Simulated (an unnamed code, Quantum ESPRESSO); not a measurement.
# KMgH3 (Pm-3m): potentials for phonons, part 4 of 4

Wanted: the same phonon run on KMgH3 (Pm-3m) at several levels.

Quantum ESPRESSO 7.5; DFT LDA, scalar-relativistic, plane waves, GBRV ultrasoft pseudopotentials.

So far, mean static dielectric tensor (ions relaxed, fixed cell): step 6 (modes with the sum rule) 8.89; step 11 (LDA PseudoDojo norm-conserving, cutoff 76 Ry) 8.91.

## (13) A second program

The same cell goes through another code, with its own cutoff. The potentials differ. Its k mesh is centred on Γ.

This step: DFT LDA, scalar-relativistic, plane waves, PseudoDojo norm-conserving pseudopotentials (unnamed code).

Input file input.yaml:

```yaml
crystal:
  lattice:
    - [3.909751019, 0.0, 0.0]
    - [0.0, 3.909751019, 0.0]
    - [0.0, 0.0, 3.909751019]
  atoms:
    - { symbol: K, position: [0.0, 0.0, 0.0] }
    - { symbol: Mg, position: [0.5, 0.5, 0.5] }
    - { symbol: H, position: [0.0, 0.5, 0.5] }
    - { symbol: H, position: [0.5, 0.0, 0.5] }
    - { symbol: H, position: [0.5, 0.5, 0.0] }
kpoints:
  mp_grid: { grid: [6, 6, 6] }
hamiltonian:
  xc: lda
  pseudopotentials: { kind: nc, accuracy: standard }
scf:
  occupations: { method: fixed }
output:
  eigenvalues: true
phonons:
  method: dfpt
  dielectric: true
  rigid_motions: translations
```

The run is started by

```console
$ dft run input.yaml --threads 4 --pin off --max-ram 8192MiB --backend cpu --events-out ev --progress --plain --runs-dir out
```

Log:

```text
Engine: dft, aarch64-unknown-linux-gnu
Pseudopotentials: kind: nc
Pseudopotential: K, nc, valence charge 9, recommended cutoff 979.609905 eV (normal), K.nc.paw (PseudoDojo's, or run here from an input of PseudoDojo's; its table is named by hamiltonian.pseudopotentials.accuracy)
Pseudopotential: Mg, nc, valence charge 10, recommended cutoff 1142.878222 eV (normal), Mg.nc.paw (PseudoDojo's, or run here from an input of PseudoDojo's; its table is named by hamiltonian.pseudopotentials.accuracy)
Pseudopotential: H, nc, valence charge 1, recommended cutoff 1006.821291 eV (normal), H.nc.paw (PseudoDojo's, or run here from an input of PseudoDojo's; its table is named by hamiltonian.pseudopotentials.accuracy)
Functional definition: SPW92
  exchange = slater_x
  correlation = pw_c
Crystal: 5 atoms, lattice volume = 59.765 Å³
Basis set: ecut = 1142.878222 eV, 5257 PW (Γ), exchange–correlation on 90×90×90 points (8 copies of the dense FFT grid, shifted against one another)
Bands: 16, of which v1, the nominal top of the filled ones, is band 11 counted from 1 (10 counted from 0)
Symmetry: 48 space group operations
k-points: 80 of 216 (irreducible under 2 space group operations, time reversal used)
Non-local potential: K, projectors of the file, l = 0: 2, l = 1: 2, l = 2: 2
Non-local potential: Mg, projectors of the file, l = 0: 2, l = 1: 2
Non-local potential: H, projectors of the file, l = 0: 2, l = 1: 1
Initial density: superposition of atomic densities (chi_scale 0.1, normalization cell, long waves kept (reshape's long-wave potential 0.00 eV rms))
Initial wavefunctions: pseudopotential atomic-orbital guess
Functional: x = slater, c = lda
SCF iter   1: F=—  HF=-2476.708731 eV  |F-HF|=—  |Δ(HF+E_count)|=         —  Δρ=6.78e-2  dr2=2.47e0  ethr=3.10e-3  ⟨swp⟩=5.3  Hψ=6421  notcnv=0  defer=190
preconditioner: auto → Resta (q_TF=auto, 2.310 Å⁻¹)  ε∞=2.4  [insulator: Δε(μ)=3.598 eV  Ē_g=13.848 eV  n_scr=18 (ndim 8)  ℏωp=16.6 eV  f_vac=0.000  ε∞_Penn≈2.4]
SCF iter   2: F=—  HF=-2475.924019 eV  |F-HF|=—  |Δ(HF+E_count)|=   7.85e-1  Δρ=2.81e-2  dr2=5.05e-1  ethr=3.10e-3  ⟨swp⟩=2.7  Hψ=2447  notcnv=0  defer=210
SCF iter   3: F=—  HF=-2475.730877 eV  |F-HF|=—  |Δ(HF+E_count)|=   1.93e-1  Δρ=4.12e-3  dr2=3.82e-3  ethr=2.29e-3  ⟨swp⟩=2.3  Hψ=1653  notcnv=0  defer=225
SCF iter   4: F=—  HF=-2475.732771 eV  |F-HF|=—  |Δ(HF+E_count)|=   1.89e-3  Δρ=7.85e-4  dr2=1.29e-4  ethr=1.74e-5  ⟨swp⟩=3.1  Hψ=2431  notcnv=0  defer=239
SCF iter   5: F=—  HF=-2475.732750 eV  |F-HF|=—  |Δ(HF+E_count)|=   2.09e-5  Δρ=9.83e-5  dr2=2.06e-6  ethr=5.85e-7  ⟨swp⟩=2.0  Hψ=1928  notcnv=0  defer=235
SCF iter   6: F=—  HF=-2475.732707 eV  |F-HF|=—  |Δ(HF+E_count)|=   4.30e-5  Δρ=1.83e-5  dr2=1.03e-7  ethr=9.35e-9  ⟨swp⟩=3.3  Hψ=2415  notcnv=0  defer=231
SCF iter   7: F=—  HF=-2475.732707 eV  |F-HF|=—  |Δ(HF+E_count)|=   3.13e-8  Δρ=4.09e-6  dr2=5.33e-9  ethr=4.67e-10  ⟨swp⟩=2.2  Hψ=2016  notcnv=0  defer=231
SCF iter   8: F=-2475.732707 eV  HF=-2475.732707 eV  |F-HF|=3.96e-11  |Δ(HF+E_count)|=  8.23e-11  Δρ=6.68e-7  dr2=9.57e-11  ethr=1.00e-12  ⟨swp⟩=17.7  Hψ=12741  notcnv=0
SCF 1 converged in 8 iterations: F = -2475.732707 eV  dr2 = 9.57e-11
DFPT response loops at Γ: preconditioner auto → none (the input reference at scf.mixing.eps_inf says where Resta's filter doesn't serve); β = 0.50; Broyden in place of MSR1
── the response to a field inside a basis, on 6×6×6 k-points: an SCF that follows is theirs, and a resumed run solves both again ──
Bands: 12, of which v1, the nominal top of the filled ones, is band 11 counted from 1 (10 counted from 0)
k-points: 10 of 216
Initial density: handed on by an earlier stage of this run
Initial wavefunctions: pseudopotential atomic-orbital guess (no wavefunctions were taken with the density)
Eigensolver: Dense (10 Hₖ)
SCF iter   1: F=—  HF=-2475.729196 eV  |F-HF|=—  |Δ(HF+E_count)|=         —  Δρ=9.88e-5  dr2=6.50e-7  ethr=1.00e-1
preconditioner: auto → Resta (q_TF=auto, 2.310 Å⁻¹)  ε∞=3.0  [insulator: Δε(μ)=3.146 eV  Ē_g=11.760 eV  n_scr=18 (ndim 8)  ℏωp=16.6 eV  f_vac=0.000  ε∞_Penn≈3.0]
SCF iter   2: F=—  HF=-2475.729197 eV  |F-HF|=—  |Δ(HF+E_count)|=   6.05e-7  Δρ=5.07e-5  dr2=1.86e-7  ethr=2.95e-9
SCF iter   3: F=-2475.729197 eV  HF=-2475.729197 eV  |F-HF|=4.31e-10  |Δ(HF+E_count)|=   2.57e-7  Δρ=1.74e-6  dr2=1.11e-9  ethr=8.45e-10
SCF 1 converged in 3 iterations: F = -2475.729197 eV  dr2 = 1.11e-9
DFPT response loops at Γ: mixed as the last ones told, above
SCF converged after 8 iterations
Free energy (F): -2475.732707 eV
Harris-Foulkes:  -2475.732707 eV  (|F-HF|=3.96e-11)
Internal energy: -2475.732707 eV  (E = F + TS)
E sigma→0 (E₀):  -2475.732707 eV
Fermi energy:    3.655570 eV
--- Per-component energies (eV) ---
  E_band       = -458.702404
  E_kinetic    = 1246.857872
  E_local      = -2407.350140  (includes V_loc(G=0)·N_el)
  E_nonlocal   = -385.541395
  E_hartree    = 780.450933
  E_xc         = -407.988431
  E_vxc        = -473.570459  (∫ρ·V_xc dr)
  E_ewald      = -1302.161546
  E_smearing   = -0.000000  (= −TS)
  E_closure    = 0.000000  (closes the sum)
  Σ components = -2475.732707   (vs F -2475.732707, Δ=0.00e0)
--- Band table (eV; the first three rows and the last of 80) ---
  k-point 0: bands = [... 7 lower, -8.6802, -2.2796, 3.0851, 3.0851, 9.4582, 9.4582, 9.4582, 11.7026, ... 1 higher]
  k-point 1: bands = [... 7 lower, -8.6729, -1.9812, 2.6386, 3.2090, 9.2990, 9.2990, 9.6421, 10.9285, ... 1 higher]
  k-point 2: bands = [... 7 lower, -8.6584, -1.1850, 1.5393, 3.4912, 8.9846, 8.9846, 9.7172, 10.5151, ... 1 higher]
  k-point 79: bands = [... 7 lower, -8.8685, 1.3304, 1.3304, 1.3304, 5.9952, 9.2880, 9.2880, 9.2880, ... 1 higher]
--- Phonons (Γ-DFPT): 4 representative perturbations + reference, on 80 of 216 k-points (Σ response iterations 12) ---
  k mesh reduced under 2 symmetry operations, with k and −k counted as one. Each operation leaves every solved perturbation unchanged. A smaller set is not considered because the run solves the response to a homogeneous field
  ASR residual: 1.462e-3 → 0.000e0 eV/Å²; symmetrization residual: 5.066e-7 eV/Å²
  ASR residual per site (eV/Å²): 3.45e-4 1.46e-3 8.81e-5 8.81e-5 8.81e-5
  Γ frequencies (cm⁻¹): 0.00 0.00 0.00 197.20 197.20 197.20 596.57 596.57 596.57 638.62 638.62 638.62 1276.71 1276.71 1276.71
  ε∞ (high-frequency dielectric tensor):
        3.811264    -0.000000     0.000000
       -0.000000     3.811264     0.000000
        0.000000     0.000000     3.811264
  ε⁰ (static dielectric tensor: ions relaxed, cell fixed):
        8.962666    -0.000000     0.000000
       -0.000000     8.962666     0.000000
        0.000000     0.000000     8.962666
  ε⁰ − ε∞ (ionic part):
        5.151402    -0.000000     0.000000
       -0.000000     5.151402     0.000000
        0.000000     0.000000     5.151402
  softest optical mode at Γ: 197.20 cm⁻¹; the repairs (sum rule, projections) moved no ω² at Γ by more than (5.08 cm⁻¹)²
  Born effective charges Z* (e; rows j = field, columns β = displacement):
    site 0:
         0.94813    0.00000    0.00000
        -0.00000    0.94813    0.00000
         0.00000   -0.00000    0.94813
    site 1:
         1.84052   -0.00000    0.00000
        -0.00000    1.84052    0.00000
         0.00000   -0.00000    1.84052
    site 2:
        -1.18358   -0.00000    0.00000
        -0.00000   -0.80254    0.00000
         0.00000   -0.00000   -0.80254
    site 3:
        -0.80254    0.00000    0.00000
         0.00000   -1.18358   -0.00000
         0.00000    0.00000   -0.80254
    site 4:
        -0.80254   -0.00000    0.00000
         0.00000   -0.80254    0.00000
         0.00000   -0.00000   -1.18358
  Z* charge neutrality: 2.176e-3 e pre-enforcement
  solved inside a basis spanned on kpoints, on 6×6×6 k-points, its susceptibility summed on 10×10×10: ε∞ is read to err by 9.6e-3, Z* by 1.1e-2 e (field_mesh: kpoints solves on kpoints); Z* is corrected for what the basis lacks
  optical modes at Γ without the LO–TO term, one row a degenerate level:
      ω (cm⁻¹)  modes    IR ((D/Å)²/amu)
        197.20      3             0.4009
        596.57      3           137.8768
        638.62      3             0.0000
       1276.71      3            57.5941
  optical modes at Γ + LO–TO along q̂ = [1.0000, 0.0000, 0.0000]:
      ω (cm⁻¹)  modes    IR ((D/Å)²/amu)
        197.20      2             0.2672
        198.47      1             0.0218
        596.57      2            91.9178
        638.62      3             0.0000
        846.21      1            30.2073
       1276.71      2            38.3961
       1371.38      1            35.0614
  optical modes at Γ + LO–TO along q̂ = [0.0000, 1.0000, 0.0000]:
      ω (cm⁻¹)  modes    IR ((D/Å)²/amu)
        197.20      2             0.2672
        198.47      1             0.0218
        596.57      2            91.9178
        638.62      3             0.0000
        846.21      1            30.2073
       1276.71      2            38.3961
       1371.38      1            35.0614
  optical modes at Γ + LO–TO along q̂ = [0.0000, 0.0000, 1.0000]:
      ω (cm⁻¹)  modes    IR ((D/Å)²/amu)
        197.20      2             0.2672
        198.47      1             0.0218
        596.57      2            91.9178
        638.62      3             0.0000
        846.21      1            30.2073
       1276.71      2            38.3961
       1371.38      1            35.0614
```

It took 36 s on 4 threads of Arm Neoverse V2, shared host; peak memory 1.3 GiB; 2.3 min of CPU time.

Read from the output:

```
gap on the k-mesh                                : 2.340 eV
volume per atom                                  : 11.95 Å³
sum-rule residual before enforcement             : 0.001462 eV/Å²
miss of the charge sum rule                      : 0.002176 e
estimated error of the dielectric tensor         : 0.009578
estimated error of the Born charges              : 0.01129 e
highest optical zone-centre mode (no LO-TO term) : 1277 cm⁻¹
lowest optical zone-centre mode                  : 197.2 cm⁻¹
mean high-frequency dielectric constant          : 3.811
largest Born charge in size (third of the trace) : 1.841 e
mean static dielectric constant                  : 8.963
highest mode moved by the LO-TO term             : 1371 cm⁻¹
```

Transverse modes. Infrared lines, with heights relative to the strongest:

| position (cm⁻¹) | label | IR intensity ((D/Å)²/amu), degenerate modes summed, relative |
| --- | --- | --- |
| 197 | T1u | 0.3 |
| 597 | T1u | 100 |
| 639 | T2u | 0.0 |
| 1277 | T1u | 42 |

## (14) Side by side: QE GBRV and the unnamed code, PseudoDojo

Numbers from this step:

* root-mean-square difference: 0.87 cm⁻¹
* largest difference: 1.45 cm⁻¹

The 12 of 12 modes that differ most. Frequencies side by side:

| q (reciprocal lattice) | mode | QE GBRV (cm⁻¹) | unnamed code, PseudoDojo (cm⁻¹) |
| --- | --- | --- | --- |
| 0 0 0 | 4 | 197.3 | 197.2 |
| 0 0 0 | 5 | 197.3 | 197.2 |
| 0 0 0 | 6 | 197.3 | 197.2 |
| 0 0 0 | 7 | 598 | 596.6 |
| 0 0 0 | 8 | 598 | 596.6 |
| 0 0 0 | 9 | 598 | 596.6 |
| 0 0 0 | 10 | 639.5 | 638.6 |
| 0 0 0 | 11 | 639.5 | 638.6 |
| 0 0 0 | 12 | 639.5 | 638.6 |
| 0 0 0 | 13 | 1276 | 1277 |
| 0 0 0 | 14 | 1276 | 1277 |
| 0 0 0 | 15 | 1276 | 1277 |

The two runs side by side. Further quantities:

| quantity | QE GBRV | unnamed code, PseudoDojo |
| --- | --- | --- |
| mean ε∞ | 3.808 | 3.811 |
| largest Born charge in size (e; the first before, the second after the charge sum rule) | 1.834 | 1.84 |

At the zone centre the largest difference (acoustic modes at Γ apart) is 0.1 % of the highest mode.

## (15) Summary of results

```yaml
space_group_after_relaxation: Pm-3m
volume_per_atom: 12.0 Å³
gap_on_the_k_mesh: 2.35 eV
highest_optical_zone_centre_mode_no_lo_to_term: 1276 cm⁻¹
lowest_optical_zone_centre_mode: 197.3 cm⁻¹
highest_mode_moved_by_the_lo_to_term: 1370 cm⁻¹
mean_high_frequency_dielectric_constant: 3.81
largest_born_charge_in_size_third_of_the_trace: 1.83 e
mean_static_dielectric_constant: 8.89
imaginary_optical_modes_at_the_zone_centre_first_level_no_q_mesh_in_this_session: none
highest_listed_optical_mode_lda_with_gbrv_ultrasoft: 1276 cm⁻¹
highest_listed_optical_mode_lda_with_pseudodojo_nc: 1284 cm⁻¹
largest_difference_from_dft_pseudodojo: 1.45 cm⁻¹
```

In words: Counted from their means, the levels span 0.4 % in volume and 0.6 % in the highest listed mode, with one functional throughout. At the LDA level the optical modes of KMgH3 (Pm-3m) at the zone centre (no LO-TO term) run from 197 to 1276 cm⁻¹. Along the directions run, the highest mode that the macroscopic field moves lies at 1370 cm⁻¹. Lattice motion raises the mean dielectric constant from 3.808 to 8.895. Of the 12 optical modes, 9 are infrared active alone and 3 are silent. QE GBRV and the unnamed code, PseudoDojo differ by 0.9 cm⁻¹ in the root mean square and by 1.4 cm⁻¹ at most, 0.1 % of the highest mode compared (acoustic modes at Γ left out); the two use different potentials, and the cell was not relaxed for the second set. These are harmonic frequencies at zero temperature: anharmonic shifts and linewidths and thermal expansion are left out. The LDA runs differ in the fit of the correlation energy, Perdew-Zunger in some and Perdew-Wang in others.

[Host names and launcher messages were left out of these logs when they were recorded.]

[Logs are printed without paths, hosts, clocks, repeated set-up lines and the standing remarks that a program may print on its own settings, such as how far it seeks lower states.]

[Hosts, paths, dates, database ids (printed as entryN), source tags and the programs' standing remarks are cut or masked in the printed files.]
